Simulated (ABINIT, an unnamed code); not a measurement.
# LiTaO3 (R3c): G0W0 with ABINIT, start to end

Wanted: ground state, empty states, screening and self-energy for LiTaO3 (R3c).

Program: ABINIT 10.8.3. Level of theory: LDA and many-body steps on it, plane waves. Results are calculated unless marked as measured.

## 1. Set-up

The structure is trigonal, space group R3c (No. 161). The conventional cell has a = 5.154 Å, b = 5.154 Å, c = 13.783 Å, α = 90.00°, β = 90.00°, γ = 120.00°. Nearest to Li lie 6 O at 2.04 to 2.31 Å. Ta has 6 O at 1.91 to 2.07 Å nearest. Nearest to O lie 2 Ta at 1.91 to 2.07 Å and 2 Li at 2.04 to 2.31 Å. Farther neighbours and most contacts between anions are not listed.

The cell and positions come from the Crystallography Open Database and are kept as given unless a step says otherwise. Spin-orbit coupling is left out unless a step names it.

## 2. Ground state

This step: ABINIT 10.8.3; DFT, LDA, plane waves, norm-conserving pseudopotentials.

The ground-state density comes first.

run.abi reads:

```
acell 3*1.0 Angstrom
rprim 
  2.576999999999 1.487831643701 4.594333333300
  -2.576999999999 1.487831643701 4.594333333300
  -0.000000000000 -2.975663287402 4.594333333300
ntypat 3
znucl 3 73 8
natom 10
typat 1 1 2 2 3 3 3 3 3 3
xred 
  0.280800000000 0.280800000000 0.280800000000
  0.780800000000 0.780800000000 0.780800000000
  0.000900000000 0.000900000000 0.000900000000
  0.500900000000 0.500900000000 0.500900000000
  0.119270000000 0.363700000000 0.726430000000
  0.726430000000 0.119270000000 0.363700000000
  0.363700000000 0.726430000000 0.119270000000
  0.226430000000 0.863700000000 0.619270000000
  0.863700000000 0.619270000000 0.226430000000
  0.619270000000 0.226430000000 0.863700000000
pp_dirpath "pseudos"
pseudos "Li.upf, Ta.upf, O.upf"
ecut 36
ngkpt 6 6 6
nshiftk 1
shiftk 0 0 0
kptopt 1
chksymbreak 0
nband 43
occopt 1
tolvrs 1e-10
nstep 60
prtwf 0
optforces 0
optstress 0
indata_prefix "in"
outdata_prefix "out"
tmpdata_prefix "tmp"
```

Run with:

```console
OMP_NUM_THREADS=1 mpirun -n 16 abinit run.abi > log
```

Numbers of over 12 decimals in the logs are rounded to 6 here.

Output:

```text
.Version 10.8.3 of ABINIT. v10.8.2 released Aug 2026.

 Symmetries : space group R3 c (#161); Bravais hR (rhombohedral)
================================================================================
 Values of the parameters that define the memory need of the present run
     intxc =       0    ionmov =       0      iscf =       7    lmnmax =       8
     lnmax =       8     mgfft =      60  mpssoang =       4    mqgrid =    3001
     natom =      10  nloc_mem =       1    nspden =       1   nspinor =       1
    nsppol =       1      nsym =       6    n1xccc =    2501    ntypat =       3
    occopt =       1   xclevel =       1
-    mband =          43        mffmem =           1         mkmem =           2
       mpw =        7382          nfft =      216000          nkpt =          32
================================================================================
  Rough estimation (10% accuracy) of disk space for files :
================================================================================

--------------------------------------------------------------------------------
------------- Echo of variables that govern the present computation ------------
--------------------------------------------------------------------------------
 -outvars: echo values of preprocessed input variables --------
            acell      1.8897261259E+00  1.8897261259E+00  1.8897261259E+00 Bohr

      chksymbreak           0
             ecut      3.60000000E+01 Hartree
-          fftalg         312

              ixc       -1012
              kpt      0.00000000E+00  0.00000000E+00  0.00000000E+00
                       1.66666667E-01  0.00000000E+00  0.00000000E+00
                       3.33333333E-01  0.00000000E+00  0.00000000E+00
                       5.00000000E-01  0.00000000E+00  0.00000000E+00
                       1.66666667E-01  1.66666667E-01  0.00000000E+00
                       3.33333333E-01  1.66666667E-01  0.00000000E+00
                       5.00000000E-01  1.66666667E-01  0.00000000E+00
                      -3.33333333E-01  1.66666667E-01  0.00000000E+00
                      -1.66666667E-01  1.66666667E-01  0.00000000E+00
   [... 21 further rows ...]
                      -3.33333333E-01  5.00000000E-01  3.33333333E-01
                       5.00000000E-01  5.00000000E-01  5.00000000E-01
         kptrlatt        6    0    0      0    6    0      0    0    6
          kptrlen      5.84378907E+01
P           mkmem           2
            natom          10
            nband          43
            ngfft          60      60      60
             nkpt          32
            nstep          60
             nsym           6
           ntypat           3
              occ      2.000000  2.000000  2.000000  2.000000  2.000000  2.000000
                       2.000000  2.000000  2.000000  2.000000  2.000000  2.000000
                       2.000000  2.000000  2.000000  2.000000  2.000000  2.000000
                       2.000000  2.000000  2.000000  2.000000  2.000000  2.000000
                       2.000000  2.000000  2.000000  2.000000  2.000000  2.000000
                       2.000000  2.000000  2.000000  2.000000  0.000000  0.000000
                       0.000000  0.000000  0.000000  0.000000  0.000000  0.000000
                       0.000000
        optforces           0
        optstress           0
            prtwf           0
            rprim      2.5770000000E+00  1.4878316437E+00  4.5943333333E+00
[...]
spgroup         161

           tolvrs      1.00000000E-10

             xred      2.8080000000E-01  2.8080000000E-01  2.8080000000E-01
[...]
znucl        3.00000   73.00000    8.00000

================================================================================

 chkinp: Checking input parameters for consistency.

================================================================================
== DATASET  1 ==================================================================
-   mpi_nproc: 16, omp_nthreads: 1 (-1 if OMP is not activated)

--- !DatasetInfo
iteration_state: {dtset: 1, }
dimensions: {natom: 10, nkpt: 32, mband: 43, nsppol: 1, nspinor: 1, nspden: 1, mpw: 7382, }
cutoff_energies: {ecut:  36.0, pawecutdg:  -1.0, }
electrons: {nelect:   6.80000000E+01, charge:   0.00000000E+00, occopt:   1.00000000E+00, tsmear:   1.00000000E-02, }

 Real(R)+Recip(G) space primitive vectors, cartesian coordinates (Bohr,Bohr^-1):
 R(1)=  4.8698242  2.8115943  8.6820317  G(1)=  0.1026731  0.0592783  0.0383935
 R(2)= -4.8698242  2.8115943  8.6820317  G(2)= -0.1026731  0.0592783  0.0383935
 R(3)=  0.0000000 -5.6231887  8.6820317  G(3)=  0.0000000 -0.1185567  0.0383935
 Unit cell volume ucvol=  7.1324472E+02 bohr^3
 Angles (23,13,12)=  5.61709503E+01  5.61709503E+01  5.61709503E+01 degrees

 getcut: wavevector=  0.0000  0.0000  0.0000  ngfft=  60  60  60
         ecut(hartree)=     36.000   => boxcut(ratio)=   2.14780

--- Pseudopotential description ------------------------------------------------
- Li Generated using ONCVPSP code by D. R. Hamann
-  3.00000   3.00000  180309                  znucl, zion, pspdat
12 -1012 1 -1 1944                            pspcod,pspxc,lmax,lloc,mmax
     nproj     2     2     0     0
  pspatm : epsatm=    2.61415252
         --- l  ekb(1:nproj) -->
[...]
-  8.00000   6.00000  201201                  znucl, zion, pspdat
12 -1012 2 -1 926                             pspcod,pspxc,lmax,lloc,mmax
     nproj     2     2     1     0
  pspatm : epsatm=    6.27558587
         --- l  ekb(1:nproj) -->
[...]
2   -1.033686
 pspatm: atomic psp has been read  and splines computed

   5.86075303E+03                                ecore*ucvol(ha*bohr**3)
--------------------------------------------------------------------------------

_setup2: Arith. and geom. avg. npw (full set) are    7358.431    7358.424

================================================================================

--- !BeginCycle
iteration_state: {dtset: 1, }
solver: {iscf: 7, nstep: 60, nline: 4, wfoptalg: 0, }
tolerances: {tolvrs: 1.00E-10, }

     iter   Etot(hartree)      deltaE(h)  residm     vres2
 ETOT  1  -243.15684239785    -2.432E+02 1.098E-01 4.372E+03
 ETOT  2  -241.55426772413     1.603E+00 4.289E-02 1.190E+04
 ETOT  3  -244.12605123327    -2.572E+00 1.570E-02 2.540E+02
 ETOT  4  -244.14749821106    -2.145E-02 4.051E-03 1.388E+02
 ETOT  5  -244.15503566471    -7.537E-03 4.520E-03 4.401E+01
 ETOT  6  -244.16401073559    -8.975E-03 3.469E-03 1.909E+00
 ETOT  7  -244.16433870280    -3.280E-04 2.088E-03 5.097E-02
 ETOT  8  -244.16434498107    -6.278E-06 3.156E-03 2.703E-03
 ETOT  9  -244.16434525407    -2.730E-07 3.248E-03 3.110E-05
 ETOT 10  -244.16434526019    -6.122E-09 2.858E-03 1.217E-05
 ETOT 11  -244.16434526119    -9.918E-10 5.547E-03 1.312E-07
 ETOT 12  -244.16434526121    -2.407E-11 6.968E-03 2.525E-09
 ETOT 13  -244.16434526120     7.418E-12 2.655E-03 8.532E-12

 At SCF step   13       vres2   =  8.53E-12 < tolvrs=  1.00E-10 =>converged.

--- !ResultsGS
iteration_state: {dtset: 1, }
comment   : Summary of ground state results
lattice_vectors:
- [  4.8698242,   2.8115943,   8.6820317, ]
- [ -4.8698242,   2.8115943,   8.6820317, ]
- [ -0.0000000,  -5.6231887,   8.6820317, ]
lattice_lengths: [  10.34398,   10.34398,   10.34398, ]
lattice_angles: [ 56.171,  56.171,  56.171, ] # degrees, (23, 13, 12)
lattice_volume:   7.1324472E+02
convergence: {deltae:  7.418E-12, res2:  8.532E-12, residm:  2.655E-03, diffor:  0.000E+00, }
etotal    :  -2.44164345E+02
entropy   :   0.00000000E+00
fermie    :   1.43679842E-01
cartesian_stress_tensor: null
pressure_GPa: null
xred      :
- [  2.8080E-01,   2.8080E-01,   2.8080E-01, Li]
- [  7.8080E-01,   7.8080E-01,   7.8080E-01, Li]
- [  9.0000E-04,   9.0000E-04,   9.0000E-04, Ta]
- [  5.0090E-01,   5.0090E-01,   5.0090E-01, Ta]
- [  1.1927E-01,   3.6370E-01,   7.2643E-01,  O]
- [  7.2643E-01,   1.1927E-01,   3.6370E-01,  O]
- [  3.6370E-01,   7.2643E-01,   1.1927E-01,  O]
- [  2.2643E-01,   8.6370E-01,   6.1927E-01,  O]
- [  8.6370E-01,   6.1927E-01,   2.2643E-01,  O]
- [  6.1927E-01,   2.2643E-01,   8.6370E-01,  O]
cartesian_forces: null
force_length_stats: {min: null, max: null, mean: null, }

 Integrated electronic density in atomic spheres:
 ------------------------------------------------
 Atom  Sphere_radius  Integrated_density
[...]
================================================================================

 ----iterations are completed or convergence reached----

 Mean square residual over all n,k,spin=   34.057E-07; max=  26.545E-04
 reduced coordinates (array xred) for   10 atoms
[...]
0.363700000000      0.726430000000      0.119270000000
       0.226430000000      0.863700000000      0.619270000000
       0.863700000000      0.619270000000      0.226430000000
       0.619270000000      0.226430000000      0.863700000000
 rms dE/dt=  0.0000E+00; max dE/dt=  0.0000E+00; dE/dt below (all hartree)
    1       0.000000000000      0.000000000000      0.000000000000
    2       0.000000000000      0.000000000000      0.000000000000
    3       0.000000000000      0.000000000000      0.000000000000
    4       0.000000000000      0.000000000000      0.000000000000
    5       0.000000000000      0.000000000000      0.000000000000
    6       0.000000000000      0.000000000000      0.000000000000
    7       0.000000000000      0.000000000000      0.000000000000
    8       0.000000000000      0.000000000000      0.000000000000
    9       0.000000000000      0.000000000000      0.000000000000
   10       0.000000000000      0.000000000000      0.000000000000

 cartesian coordinates (angstrom) at end:
[...]
6      1.564651     0.176010     5.556387
    7     -0.934755     1.267023     5.556387
    8     -1.642245    -0.220809     7.853553
    9      0.629896     1.532630     7.853553
   10      1.012349    -1.311821     7.853553
 length scales=  1.889726125908  1.889726125908  1.889726125908 bohr
              =  1.000000000000  1.000000000000  1.000000000000 angstroms
 prteigrs : about to open file out_EIG
 Fermi (or HOMO) energy (hartree) =   0.14368   Average Vxc (hartree)=  -0.42595
 Eigenvalues (hartree) for nkpt=  32  k points:
 kpt#   1, nband= 43, wtk=  0.00463, kpt=  0.0000  0.0000  0.0000 (reduced coord)
  -2.31294   -2.31277   -1.37993   -1.37981   -1.08800   -1.08800   -1.08669   -1.08389
  -1.08389   -1.08184   -0.48353   -0.44889   -0.44889   -0.41204   -0.40625   -0.40625
  -0.03240   -0.02895   -0.02895   -0.01644   -0.01644   -0.00594    0.05761    0.05761
   0.06415    0.09527    0.11513    0.11868    0.11868    0.12572    0.12572    0.12960
   0.14291    0.14291    0.28318    0.28318    0.29603    0.35973    0.35973    0.37960
   0.39557    0.47364    0.47811
 prteigrs : prtvol=0 or 1, do not print more k-points.

--- !EnergyTerms
iteration_state     : {dtset: 1, }
comment             : Components of total free energy in Hartree
kinetic             :  1.10746410201865E+02
hartree             :  5.20216444088148E+01
xc                  : -5.73394097965078E+01
Ewald energy        : -1.64799577323242E+02
psp_core            :  8.21702970378498E+00
local_psp           : -1.76926901529435E+02
non_local_psp       : -1.60835409264822E+01
total_energy        : -2.44164345261202E+02
total_energy_eV     : -6.64405030639964E+03
band_energy         : -3.07992116211923E+01

== END DATASET(S) ==============================================================
================================================================================

 -outvars: echo values of variables after computation  --------
           etotal     -2.4416434526E+02
            nband          43
             nkpt          32
          spgroup         161
 [... the other variables as echoed above ...]

 Calculation completed.
```

Run time: 43 s. Hardware: 16 MPI ranks of Arm Neoverse V2, shared host; peak memory 1.9 GiB.

This step gave:

```yaml
total_energy: -6644.0503 eV
gap: 3.796 eV
k_of_the_valence_top: 0.1667, 0.1667, 0.1667
k_of_the_conduction_bottom: 0, 0, 0
least_direct_gap: 3.817 eV
```

The gap is indirect, with the least direct gap 0.02 eV higher.

(Continued in part 2 of 3.)

[Paths, hosts, dates, memory and timing lines, banners, echoed tables and standing remarks are left out of the program output.]

[Logs are printed without paths, hosts, clocks, repeated set-up lines and the standing remarks that a program may print on its own settings, such as how far it seeks lower states.]

[Runs of the session that timed out or met a known fault of the program may be left out.]

[Hosts, paths, dates, database ids (printed as entryN), source tags and the programs' standing remarks are cut or masked in the printed files.]

[G0W0 gaps are taken among the corrected bands and points alone; a level outside them can change the order at an edge.]

[Where the unnamed code stands beside ABINIT at settings called matched, ABINIT's density can come from a denser mesh and the files from another edition; pairs whose starting gaps differed by over 0.03 eV were left out, so agreement reads better than it is.]
